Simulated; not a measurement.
System: ZnGeN2 (Pna2_1).

It takes space group Pna2_1 (No. 33, orthorhombic). Conventional cell: a = 5.454 Å, b = 6.441 Å, c = 5.194 Å, α = 90.00°, β = 90.00°, γ = 90.00°. Nearest to Zn lie 4 N at 2.03 to 2.05 Å. Nearest to Ge lie 4 N at 1.86 to 1.87 Å. Nearest to N lie 2 Ge at 1.86 to 1.87 Å and 2 Zn at 2.03 to 2.04 Å. Nearest to N lie 2 Ge at 1.87 Å and 2 Zn at 2.04 to 2.05 Å. Farther neighbours and most contacts between anions are not listed.

```cif
data_structure
_symmetry_space_group_name_H-M 'P 1'
_symmetry_Int_Tables_number 1
_cell_length_a 5.4540
_cell_length_b 6.4410
_cell_length_c 5.1940
_cell_angle_alpha 90.000
_cell_angle_beta 90.000
_cell_angle_gamma 90.000
_cell_volume 182.46
loop_
_atom_site_label
_atom_site_type_symbol
_atom_site_fract_x
_atom_site_fract_y
_atom_site_fract_z
_atom_site_occupancy
Zn1 Zn 0.08435 0.62488 0.99947 1
Zn2 Zn 0.91565 0.37512 0.49947 1
Zn3 Zn 0.41565 0.12488 0.49947 1
Zn4 Zn 0.58435 0.87512 0.99947 1
Ge5 Ge 0.07710 0.12543 0.99979 1
Ge6 Ge 0.92290 0.87457 0.49979 1
Ge7 Ge 0.42290 0.62543 0.49979 1
Ge8 Ge 0.57710 0.37457 0.99979 1
N9 N 0.06674 0.11095 0.35974 1
N10 N 0.93326 0.88905 0.85974 1
N11 N 0.43326 0.61095 0.85974 1
N12 N 0.56674 0.38905 0.35974 1
N13 N 0.09677 0.63938 0.39100 1
N14 N 0.90323 0.36062 0.89100 1
N15 N 0.40323 0.13938 0.89100 1
N16 N 0.59677 0.86062 0.39100 1
```

Geometry: measured cell, ions relaxed with LDA. The runs that relaxed it are not among those shown.

Gaps computed with an electronic-structure code without a self-energy: LDA 1.84 eV, r2SCAN 2.22 eV and HSE06 3.17 eV. The mean ε∞ by LDA perturbation theory is 6.02.

What gap should G0W0 on LDA give (4×2×4 mesh, 1000 empty bands, screening to 180 eV, PAW set soft_1 files)?

About 3.06 eV: on its mesh the run moves the gap from 1.84 eV by +1.22 eV. Among the scalar-relativistic levels given, HSE06 is nearest (+0.11 eV). One-shot corrections scale roughly with one over ε∞, here 0.17. Bands and cutoff are finite, so the gap is not at the basis limit. The miss can reach some tenths of an eV and take either sign; the mesh is an error of its own. The 4×2×4 mesh is coarse for this cell (its supercell is 13 Å along the shortest edge). The RPA ε∞ on it, from the LDA start, is 6.20, 6.27 and 6.62; such meshes misread the long-range screening, most where the gap is narrow. A d shell, filled or nearly so, lies near the gap. One-shot GW converges very slowly in bands there, not always from below, and on a semilocal start the gap tends to come out low; starts rich in exact exchange can overshoot instead. The many-body steps are scalar-relativistic: spin-orbit coupling is not in them.

Measured cost of this study's runs, whether or not they are used above (ZnGeN2, 16 atoms), all on 1 × NVIDIA H100 80GB HBM3 (shared by up to 6 runs) with 3 threads of AMD EPYC 7R13 (Zen 3), shared host:

| run | level | k-mesh | cutoff | empty bands | screening cutoff | frequencies | runs | wall time |
| --- | --- | --- | --- | --- | --- | --- | --- | --- |
| SCF and bands | LDA | 4×4×4 | 420 eV | – | – | – | 1 | 19 s |
| G0W0 | LDA | 4×2×4 | 420 eV | 1000 | 180 eV | contour deformation | 1 | 3.5 min |
| SCF and bands | HSE06 | 4×2×4 | 420 eV | – | – | – | 1 | 86 s |
| SCF and bands | r2SCAN | 4×4×4 | 500 eV | – | – | – | 1 | 17 s |
| SCF and bands | LDA, spin-orbit | 4×4×4 | 420 eV | – | – | – | 1 | 19 s |
| G0W0 | LDA | 4×2×4 | 420 eV | 164 | 54 eV | contour deformation | 1 | 24 s |
| G0W0 | LDA | 4×2×4 | 420 eV | 465 | 108 eV | contour deformation | 1 | 42 s |
| G0W0 | LDA | 2×2×2 | 420 eV | 465 | 108 eV | contour deformation | 1 | 12 s |
| G0W0 | HSE06 | 4×2×4 | 420 eV | 1000 | 180 eV | contour deformation | 1 | 6.5 min |
| SCF and optical response | LDA | 4×4×4 | 420 eV | – | – | – | 1 | 2.2 min |
| dielectric response | LDA | 4×4×4 | 420 eV | – | – | – | 1 | 2.6 min |
| G0W0 | LDA | 4×2×4 | 420 eV | 1000 | 180 eV | plasmon pole | 1 | 3.7 min |
| G0W0 | LDA | 2×2×2 | 420 eV | 414 | 100 eV | contour deformation | 2 | 41 to 43 s each |
| G0W0 | LDA | 4×2×4 | 870 eV | 1483 | 234 eV | contour deformation | 1 | 11 min |

[Paths, hosts, dates, memory and timing lines, banners, echoed tables and standing remarks are left out of the program output.]

[Logs are printed without paths, hosts, clocks, repeated set-up lines and the standing remarks that a program may print on its own settings, such as how far it seeks lower states.]

[Runs of the session that timed out or met a known fault of the program may be left out.]

[Cells called generated may have been cut or substituted from an entry of the Crystallography Open Database or the Materials Project.]

[Hosts, paths, dates, database ids (printed as entryN), source tags and the programs' standing remarks are cut or masked in the printed files.]
